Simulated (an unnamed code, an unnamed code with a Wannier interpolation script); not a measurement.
## G0W0 band structure of SiO2 (P4_32_12)

Wanted: quasiparticle gap and band widths of SiO2 (P4_32_12) over the whole zone.

Program: the unnamed code. Level of theory: LDA, Wannier functions and G0W0, plane waves, PAW. Results are calculated unless marked as measured.

## Step 1: The structure

Symmetry: P4_32_12, No. 96, tetragonal system. The conventional cell has a = 4.933 Å, b = 4.933 Å, c = 6.465 Å, α = 90.00°, β = 90.00°, γ = 90.00°. Nearest to Si lie 4 O at 1.62 Å. Nearest to O lie 2 Si at 1.62 Å. Farther neighbours and most contacts between anions are not listed.

The cell and positions come from the Crystallography Open Database and are kept as given unless a step says otherwise. The default PAW set here is soft_2. Its files were made with PBE.

## Step 2: LDA bands

The cheap functional maps the bands first; the places of the edges decide which points the dearer methods must see.

This step: DFT, LDA, plane waves, PAW.

Input file input.yaml:

```yaml
crystal:
  lattice:
    - [4.9329, 0.0, 0.0]
    - [0.0, 4.9329, 0.0]
    - [0.0, 0.0, 6.4645]
  atoms:
    - { symbol: Si, position: [0.817705, 0.817705, 0.5] }
    - { symbol: Si, position: [0.682295, 0.317705, 0.25] }
    - { symbol: Si, position: [0.182295, 0.182295, 0.0] }
    - { symbol: Si, position: [0.317705, 0.682295, 0.75] }
    - { symbol: O, position: [0.26834, 0.36457, 0.80193] }
    - { symbol: O, position: [0.13543, 0.76834, 0.55193] }
    - { symbol: O, position: [0.73166, 0.63543, 0.30193] }
    - { symbol: O, position: [0.86457, 0.23166, 0.05193] }
    - { symbol: O, position: [0.76834, 0.13543, 0.44807] }
    - { symbol: O, position: [0.63543, 0.73166, 0.69807] }
    - { symbol: O, position: [0.23166, 0.86457, 0.94807] }
    - { symbol: O, position: [0.36457, 0.26834, 0.19807] }
kpoints:
  mp_grid: { grid: [4, 4, 2] }
  band_path:
    path:
      - [[0.0, 0.0, 0.0], [0.0, 0.5, 0.0], [0.5, 0.5, 0.0], [0.0, 0.0, 0.0], [0.0, 0.0, 0.5], [0.0, 0.5, 0.5], [0.5, 0.5, 0.5], [0.0, 0.0, 0.5]]
      - [[0.0, 0.5, 0.0], [0.0, 0.5, 0.5]]
      - [[0.5, 0.5, 0.0], [0.5, 0.5, 0.5]]
    npoints: 10
hamiltonian:
  xc: lda
scf:
  occupations: { method: fermi_dirac, width: 0.02 }
  n_extra_bands: 83
output:
  eigenvalues: true
  fatbands: true
  write_density: true
  write_potential: true
  elf: true
  volumetric_format: npy
```

Started as:

```
$ dft run input.yaml --threads 3 --pin off --max-ram 92160MiB --backend cuda --events-out ev --progress --plain --runs-dir out --devices 1 --max-vram 13GiB  # rebuilt from the run's record
```

Numbers of over 12 decimals in the logs are rounded to 6 here.

Output:

```text
scf.n_extra_bands = 83 over 32 filled bands (N_el = 64.0): the run solves 115 bands
GPUs: using 1 of 1 available (devices: 1).
Engine: dft, x86_64-unknown-linux-gnu
Pseudopotentials: kind: paw
Pseudopotential: Si, paw, valence charge 4, recommended cutoff 420 eV (normal), Si.paw
Pseudopotential: O, paw, valence charge 6, recommended cutoff 420 eV (normal), O.paw
Functional definition: SPW92
  exchange = slater_x
  correlation = pw_c
device memory: the entry about to start is reckoned to put 5.8 GiB on a device that reports 31.0 GiB free (of which the cap on the GPU budget leaves the run 13.0 GiB)
GPU FFT provider: cuFFT
GPU libraries: cuBLAS 13.8.2, cuFFT 12.4.0, cuSOLVER 12.3.4
Crystal: 12 atoms, lattice volume = 157.304 Å³
Basis set: ecut = 420 eV, 3097 PW (Γ)
Bands: 115, of which v1, the nominal top of the filled ones, is band 32 counted from 1 (31 counted from 0)
Symmetry: 8 space group operations
Space group: P43212 (ITA 96), of the structure as read, at distance tolerance 5.4e-5 Å
k-points: 12 of 32
Non-local potential: Si, projectors of the file, l = 0: 2, l = 1: 2, l = 2: 2
Non-local potential: O, projectors of the file, l = 0: 2, l = 1: 2, l = 2: 1
PAW form: soft (Blöchl's): semilocal exchange-correlation on the pseudo side does not see the compensation charge
PAW frozen core: Si, regenerated for the run's functional, and the local potential with it (the file was generated under x = pbe(κ = 0.804, μ = 0.219515), c = pbe(β = 0.066725))
PAW frozen core: O, regenerated for the run's functional, and the local potential with it (the file was generated under x = pbe(κ = 0.804, μ = 0.219515), c = pbe(β = 0.066725))
PAW one-centre angular grid: Si, 110 points (default); XC on 64 Gauss nodes
PAW one-centre angular grid: O, 110 points (default); XC on 64 Gauss nodes
Initial density: superposition of atomic densities (neutral atoms: chi_scale 0, normalization atom), corrected by the library's trained network
Initial wavefunctions: pseudopotential atomic-orbital guess
GPU buffer pool allocated for 58320 grid points (all kernels)
GPU transforms: local potential and band sums: pruned to the plane-wave sphere, on 36×36×45
Functional: x = slater, c = lda
SCF iter   1: F=—  HF=-6890.699417 eV  |F-HF|=—  |Δ(HF+E_count)|=         —  Δρ=1.29e-2  dr2=2.34e-1  ethr=1.77e-3  ⟨swp⟩=5.5  Hψ=6815  notcnv=0  defer=700
preconditioner: auto → Resta (q_TF=auto, 2.349 Å⁻¹)  ε∞=1.7  [insulator: Δε(μ)=5.318 eV  Ē_g=28.670 eV  σ=0.020 eV  W_gap=1.00  n_scr=36 (ndim 8)  ℏωp=23.7 eV  f_vac=0.153  D(μ)=0.00/eV (n_scr^D=0)  ε∞_Penn≈1.7]
SCF iter   2: F=—  HF=-6890.633750 eV  |F-HF|=—  |Δ(HF+E_count)|=   6.57e-2  Δρ=4.29e-3  dr2=9.45e-3  ethr=3.65e-4  ⟨swp⟩=2.2  Hψ=1711  notcnv=0  defer=924
SCF iter   3: F=—  HF=-6890.630568 eV  |F-HF|=—  |Δ(HF+E_count)|=   3.18e-3  Δρ=1.53e-3  dr2=1.79e-3  ethr=1.48e-5  ⟨swp⟩=2.0  Hψ=816  notcnv=0  defer=924
SCF iter   4: F=—  HF=-6890.629994 eV  |F-HF|=—  |Δ(HF+E_count)|=   5.75e-4  Δρ=2.05e-4  dr2=4.71e-5  ethr=2.80e-6  ⟨swp⟩=1.6  Hψ=636  notcnv=0  defer=924
SCF iter   5: F=—  HF=-6890.630024 eV  |F-HF|=—  |Δ(HF+E_count)|=   3.04e-5  Δρ=2.11e-5  dr2=5.93e-7  ethr=7.36e-8  ⟨swp⟩=2.2  Hψ=752  notcnv=0  defer=924
SCF iter   6: F=-6890.630024 eV  HF=-6890.630024 eV  |F-HF|=1.64e-9  |Δ(HF+E_count)|=   1.91e-7  Δρ=3.86e-6  dr2=1.65e-8  ethr=1.56e-10  ⟨swp⟩=11.4  Hψ=9739  notcnv=0
SCF 1 converged in 6 iterations: F = -6890.630024 eV  dr2 = 1.65e-8
[...]
device memory: the entry about to start is reckoned to put 4.7 GiB on a device that reports 31.2 GiB free (of which the cap on the GPU budget leaves the run 13.0 GiB)
NSCF: frozen V_eff on 93 k-points
SCF converged after 6 iterations
Free energy (F): -6890.630024 eV
Harris-Foulkes:  -6890.630024 eV  (|F-HF|=1.64e-9)
Internal energy: -6890.630024 eV  (E = F + TS)
E sigma→0 (E₀):  -6890.630024 eV
Fermi energy:    4.630334 eV
--- Per-component energies (eV) ---
  E_band       = -317.844727
  E_kinetic    = 1598.190166
  E_local      = -4085.024467  (includes V_loc(G=0)·N_el)
  E_nonlocal   = 501.026756
  E_hartree    = 1461.911547
  E_xc         = -802.518622
  E_vxc        = -939.102693  (∫ρ·V_xc dr)
  E_paw        = -3131.036737  (= ΣΔE_a)
  E_vpaw       = -316.773961  (= ΣTr[D̂ρ^β])
  E_aug_tail   = 0.021183  (compensation charges beyond the density's cutoff)
  E_ewald      = -2434.312545
  E_core_change = 1.112695  (= ΣΔE_core)
  E_smearing   = -0.000000  (= −TS)
  E_closure    = 0.000000  (closes the sum)
  Σ components = -6890.630024   (vs F -6890.630024, Δ=0.00e0)
--- Band table (eV; the first three rows and the last of 12) ---
  k-point 0: bands = [... 28 lower, 1.0471, 1.4211, 1.4211, 1.8927, 7.3679, 10.4031, 10.4031, 11.0248, ... 79 higher]
  k-point 1: bands = [... 28 lower, 1.1630, 1.1630, 1.4725, 1.4725, 8.7739, 8.7739, 10.8006, 10.8006, ... 79 higher]
  k-point 2: bands = [... 28 lower, 0.9461, 1.3317, 1.3540, 1.7227, 8.0547, 10.5501, 10.5506, 10.7933, ... 79 higher]
  k-point 11: bands = [... 28 lower, 1.3866, 1.3866, 1.3866, 1.3866, 10.6977, 10.6977, 10.6977, 10.6977, ... 79 higher]
```

Elapsed: 19 s, on 1 × NVIDIA H100 80GB HBM3 (shared by 6 runs) with 3 threads of AMD EPYC 7R13 (Zen 3), shared host; peak memory 1 GiB.

The column dr2 measures how far the density is from self-consistency, as an energy; F and HF (Harris–Foulkes) agree once it is small.

Numbers from this step:

| Quantity | Value |
| --- | --- |
| filled bands | 32 |
| gap | 5.475 eV |
| valence top at | Γ |
| conduction bottom at | Γ |
| least direct gap | 5.475 eV |

The gap is direct, at Γ.

ELF in the ac plane at fractional y = 0.232, with atoms of O within 0.2 Å of it. It is the smooth field of the valence electrons, not physical close to the nuclei.

Ten even steps from '0' (0.00) to '9' (0.85), each cell a mean:
```
72133210048999
22688630016775
14899852001321
15899862000000
15899851000000
02678630000000
00133200035531
00000000478974
20000002699997
30000002699998
20013211599997
00158752389974
00489996224431
10499799501342
41498589526887
73489887348988
95158863149748
94113421059868
```
Columns run along a (4.9 Å), rows up along c (6.5 Å). Atoms in or near the plane, at fractional coordinates: O at (0.86, 0.05), O at (0.36, 0.20).

Electrostatic potential energy in the ac plane at fractional y = 0.232, with atoms of O within 0.2 Å of it. With pseudopotentials it is smooth inside the atoms' cores, unlike the true potential.

Values in eV, 18 rows by 14 columns, each cell a mean:
```
 -9 -35 -48 -46 -26  -3   5   8   9   9   7  -5 -13  -7
 -1 -14 -25 -23  -9   2   7   9  10  10  10   9   7   5
  5   1  -4 -10  -7   4   8   9  10  10  10  10   9   8
  8   6   3  -8  -8   5   9  10  10  10  10  10  10   9
  9   9   7   4   4   8  10  10  10  10  10  10  10  10
 10  10  10   9   9  10  10  10  10  10  10  10  10  10
 10  10  10  10  10  10  10  10  10  10  10  10  10  10
 10  10  10  10  10  10  10  10  10   9   8   8   9  10
 10  10  10  10  10  10  10   9   9   4  -8  -8   4   9
 10  10  10  10  10  10   9   8   6  -4 -25 -24  -4   8
 10  10  10  10  10   9   8   5   2  -6 -23 -20  -2   8
  9  10  10  10   9   8   6   1  -9 -19 -19  -8   2   7
  8   9   9   7  -5 -14  -6  -6 -27 -44 -40 -19  -1   5
  7   7   7  -4 -31 -40 -29 -12 -31 -48 -44 -22  -2   5
  5   4   2 -10 -37 -45 -31  -9 -17 -32 -28 -14  -4   3
  0  -6 -13 -14 -24 -27 -13   0  -2  -7 -11 -26 -30 -18
-12 -26 -41 -38 -19  -4   3   6   5   3 -12 -39 -47 -37
-16 -40 -48 -48 -32  -4   4   7   8   7  -6 -33 -42 -34
```
Columns run along a (4.9 Å; values clipped at the 3rd and 97th percentile), rows up along c (6.5 Å). Atoms in or near the plane, at fractional coordinates: O at (0.86, 0.05), O at (0.36, 0.20).

## Step 3: Wannier functions (O:2p Si:3s Si:3p) on 8×8×4

Localised functions give a small Hamiltonian that interpolates between mesh points at no cost.

This step: maximally localised Wannier functions, LDA, plane waves, PAW.

input.yaml, the sections that differ from step 2:

```yaml
kpoints:
  mp_grid: { grid: [4, 4, 2] }
scf:
  occupations: { method: fixed }
  n_extra_bands: 83
output:
  wannier:
    kmesh: [8, 8, 4]
    projections:
      - { species: O, l: p, shell: 2 }
      - { species: Si, l: s, shell: 3 }
      - { species: Si, l: p, shell: 3 }
    minimise: true
    write_hr: true
    seedname: w
    conv_tol: 1.0e-07
    max_iter: 4000
    disentanglement:
      window: [-1.66, 18.99]
      frozen_window: [-1.66, 10.37]
      conv_tol: 1.0e-08
# crystal, hamiltonian: as in step 2
```

Output:

```text
[...]
GPUs: using 1 of 1 available (devices: 1).
[...]
GPU FFT provider: cuFFT
GPU libraries: cuBLAS 13.8.2, cuFFT 12.4.0, cuSOLVER 12.3.4
Crystal: 12 atoms, lattice volume = 157.304 Å³
Basis set: ecut = 420 eV, 3097 PW (Γ)
Bands: 115, of which v1, the nominal top of the filled ones, is band 32 counted from 1 (31 counted from 0)
Symmetry: 8 space group operations
[...]
k-points: 12 of 32
[...]
GPU buffer pool allocated for 58320 grid points (all kernels)
[...]
SCF iter   1: F=—  HF=-6890.699676 eV  |F-HF|=—  |Δ(HF+E_count)|=         —  Δρ=1.29e-2  dr2=2.34e-1  ethr=1.77e-3  ⟨swp⟩=4.3  Hψ=5136  notcnv=0  defer=956
[...]
SCF iter   6: F=-6890.630024 eV  HF=-6890.630024 eV  |F-HF|=1.44e-9  |Δ(HF+E_count)|=   7.17e-8  Δρ=4.14e-6  dr2=1.76e-8  ethr=1.56e-10  ⟨swp⟩=13.3  Hψ=11320  notcnv=0
SCF 1 converged in 6 iterations: F = -6890.630024 eV  dr2 = 1.76e-8
[...]
NSCF: frozen V_eff on 12 k-points
the band table was solved once the SCF had ended and its energy, with any forces and stress, was formed, with the checks that follow a solve (5242 applications of the Hamiltonian). They found nothing against the state; the energy, forces and stress were not computed again (output.eigenvalues in the input reference)
[...]
the Wannier pass solved 48 of the 256 points of its mesh, and has the states at the others by symmetry: states obtained by the crystal's operations at points that were solved too leave a residual of 4.18e-13 eV (read by the count's bands and the next), within 6.67e-6 eV
SCF converged after 6 iterations
Free energy (F): -6890.630024 eV
[...]
Internal energy: -6890.630024 eV  (E = F + TS)
E sigma→0 (E₀):  -6890.630024 eV
Fermi energy:    1.892700 eV
[...]
--- Band table (eV; the first three rows and the last of 12) ---
  k-point 0: bands = [... 28 lower, 1.0471, 1.4211, 1.4211, 1.8927, 7.3680, 10.4031, 10.4031, 11.0248, ... 79 higher]
  k-point 1: bands = [... 28 lower, 1.1630, 1.1630, 1.4725, 1.4725, 8.7739, 8.7739, 10.8006, 10.8006, ... 79 higher]
  k-point 2: bands = [... 28 lower, 0.9461, 1.3317, 1.3540, 1.7227, 8.0547, 10.5501, 10.5506, 10.7933, ... 79 higher]
  k-point 11: bands = [... 28 lower, 1.3866, 1.3866, 1.3866, 1.3866, 10.6977, 10.6977, 10.6977, 10.6977, ... 79 higher]
Wannier search: line search 1 of at most 4000: gauge-dependent spread (as the search counts it) 216.3159343 Å², largest recent change 7.3e1 Å² and fall left 9.3e0 Å² against conv_tol 1.0e-7 Å², 0 stops escaped
```

Run time: 34 s. Hardware: 1 × NVIDIA H100 80GB HBM3 (shared by 6 runs) with 3 threads; peak memory 1.3 GiB; 55 s of CPU time.

w.win, one line in 2:

```text
! dft wannier90 interface
! states of the run's bands (counted from 1): 1-63
num_wann  = 40
conv_tol = 1e-7
dis_win_min = -1.66
dis_froz_min = -1.66
dis_num_iter = 10000
guiding_centres = true

Ang
                      0.0                   4.9329                      0.0
end unit_cell_cart
begin atoms_frac
Si                  0.682295                 0.317705                     0.25
Si                  0.317705                 0.682295                     0.75
O                    0.13543                  0.76834                  0.55193
O                    0.86457                  0.23166                  0.05193
O                    0.63543                  0.73166                  0.69807
O                    0.36457                  0.26834                  0.19807
```

Numbers from this step:

```yaml
gauge_invariant_spread: 73.46 Å²
diagonal_spread: 0.2224 Å²
off_diagonal_spread: 13.30 Å²
total_spread: 86.98 Å²
least_projectability: 5.55e-8
localisation_steps: 51
disentanglement_steps: 396
r_m_s_interpolation_error: 8.57e-4 eV
r_m_s_error_near_the_gap: 0.001035 eV
```

Near the gap the model misses directly solved bands by 1.0 meV r.m.s. and by 14 meV at most in the window tested. This tests the starting bands, not the corrections carried with them.

Wannier functions, by row:

```csv
function,x (Å),y (Å),z (Å),spread (Å²),nearest atom,distance (Å)
1,1.291,1.818,5.186,0.958,O5,0.038
2,1.341,1.828,5.216,1.026,O5,0.047
3,0.39,1.965,3.844,5.043,O5,1.642
4,0.648,3.758,3.569,0.959,O6,0.038
5,0.501,2.857,2.228,5.043,O6,1.642
6,0.638,3.806,3.601,1.025,O6,0.047
7,3.642,3.115,1.954,0.958,O7,0.038
8,3.592,3.105,1.984,1.026,O7,0.047
9,4.543,2.968,0.612,5.043,O7,1.642
10,4.285,1.175,0.337,0.959,O8,0.038
11,4.432,2.076,-1.004,5.043,O8,1.642
12,4.294,1.126,0.369,1.025,O8,0.047
13,3.758,0.648,2.895,0.96,O9,0.038
14,3.806,0.638,2.863,1.024,O9,0.047
15,2.857,0.501,4.237,5.043,O9,1.642
16,3.115,3.641,4.512,0.96,O10,0.038
17,2.968,4.543,5.853,5.043,O10,1.642
18,3.105,3.593,4.48,1.024,O10,0.047
19,1.175,4.285,6.127,0.959,O11,0.038
20,1.126,4.294,6.096,1.025,O11,0.047
21,2.076,4.432,7.469,5.043,O11,1.642
22,1.818,1.291,1.278,0.958,O12,0.038
23,1.965,0.39,2.62,5.043,O12,1.642
24,1.828,1.341,1.248,1.026,O12,0.047
25,4.27,4.586,3.924,1.923,Si1,0.916
26,2.813,1.803,2.307,1.923,Si2,0.916
27,0.347,0.663,-0.691,1.923,Si3,0.916
28,2.119,3.13,5.54,1.923,Si4,0.916
29,4.586,4.27,2.541,1.923,Si1,0.916
30,3.154,4.135,3.001,1.923,Si1,0.915
31,4.135,3.154,3.464,1.923,Si1,0.915
32,3.13,2.119,0.925,1.923,Si2,0.916
33,4.245,1.669,1.848,1.923,Si2,0.915
34,3.264,0.688,1.385,1.923,Si2,0.915
35,0.663,0.347,0.691,1.923,Si3,0.916
36,1.779,0.798,-0.232,1.923,Si3,0.915
37,0.798,1.779,0.232,1.923,Si3,0.915
38,1.803,2.813,4.157,1.923,Si4,0.916
39,0.688,3.264,5.08,1.923,Si4,0.915
40,1.669,4.245,4.617,1.923,Si4,0.915
```

Frozen up to 8.48 eV; above it the model need not follow the bands. The electronic bands at the labelled points (eV, zero at the valence-band top):

```csv
point,band 29,band 30,band 31,band 32,band 33,band 34,band 35,band 36
Γ,-0.85,-0.47,-0.47,0.00,5.48,8.51,8.51,9.15
halfway,-0.95,-0.56,-0.54,-0.17,6.16,8.66,8.66,8.91
X,-0.73,-0.73,-0.54,-0.54,7.59,7.59,8.87,8.87
halfway,-0.70,-0.70,-0.52,-0.52,7.92,7.92,8.54,8.54
M,-0.59,-0.59,-0.50,-0.50,8.34,8.34,8.44,8.44
halfway,-0.91,-0.67,-0.57,-0.27,6.76,8.29,8.65,8.89
Γ,-0.85,-0.47,-0.47,0.00,5.48,8.51,8.51,9.15
halfway,-0.82,-0.74,-0.49,-0.12,5.89,7.96,8.74,9.12
Z,-0.73,-0.73,-0.42,-0.42,6.88,6.88,8.91,8.91
halfway,-0.88,-0.88,-0.31,-0.31,7.28,7.28,9.12,9.12
R,-0.91,-0.91,-0.23,-0.23,7.94,7.94,8.92,8.92
halfway,-0.81,-0.81,-0.28,-0.28,8.19,8.19,8.96,8.96
A,-0.51,-0.51,-0.51,-0.51,8.81,8.81,8.81,8.81
halfway,-0.88,-0.88,-0.30,-0.30,7.62,7.62,9.28,9.28
Z,-0.73,-0.73,-0.42,-0.42,6.88,6.88,8.91,8.91
jump to X,-0.73,-0.73,-0.54,-0.54,7.59,7.59,8.87,8.87
halfway,-0.88,-0.88,-0.34,-0.34,7.74,7.74,8.93,8.93
R,-0.91,-0.91,-0.23,-0.23,7.94,7.94,8.92,8.92
jump to M,-0.59,-0.59,-0.50,-0.50,8.34,8.34,8.44,8.44
halfway,-0.57,-0.57,-0.49,-0.49,8.54,8.54,8.59,8.59
A,-0.51,-0.51,-0.51,-0.51,8.81,8.81,8.81,8.81
```

The same for Kohn-Sham, solved directly:

```csv
point,band 29,band 30,band 31,band 32,band 33,band 34,band 35,band 36
Γ,-0.85,-0.47,-0.47,0.00,5.48,8.51,8.51,9.13
X,-0.73,-0.73,-0.54,-0.54,7.59,7.59,8.87,8.87
M,-0.59,-0.59,-0.50,-0.50,8.34,8.34,8.44,8.44
Γ,-0.85,-0.47,-0.47,0.00,5.48,8.51,8.51,9.13
Z,-0.73,-0.73,-0.42,-0.42,6.88,6.88,8.91,8.91
R,-0.91,-0.91,-0.23,-0.23,7.94,7.94,8.92,8.92
A,-0.51,-0.51,-0.51,-0.51,8.80,8.80,8.80,8.80
Z,-0.73,-0.73,-0.42,-0.42,6.88,6.88,8.91,8.91
X,-0.73,-0.73,-0.54,-0.54,7.59,7.59,8.87,8.87
R,-0.91,-0.91,-0.23,-0.23,7.94,7.94,8.92,8.92
M,-0.59,-0.59,-0.50,-0.50,8.34,8.34,8.44,8.44
A,-0.51,-0.51,-0.51,-0.51,8.80,8.80,8.80,8.80
```

(Part 1 of 2 ends here.)

[Paths, hosts, dates, memory and timing lines, banners, echoed tables and standing remarks are left out of the program output.]

[Logs are printed without paths, hosts, clocks, repeated set-up lines and the standing remarks that a program may print on its own settings, such as how far it seeks lower states.]

[Runs of the session that timed out or met a known fault of the program may be left out.]

[Hosts, paths, dates, database ids (printed as entryN), source tags and the programs' standing remarks are cut or masked in the printed files.]
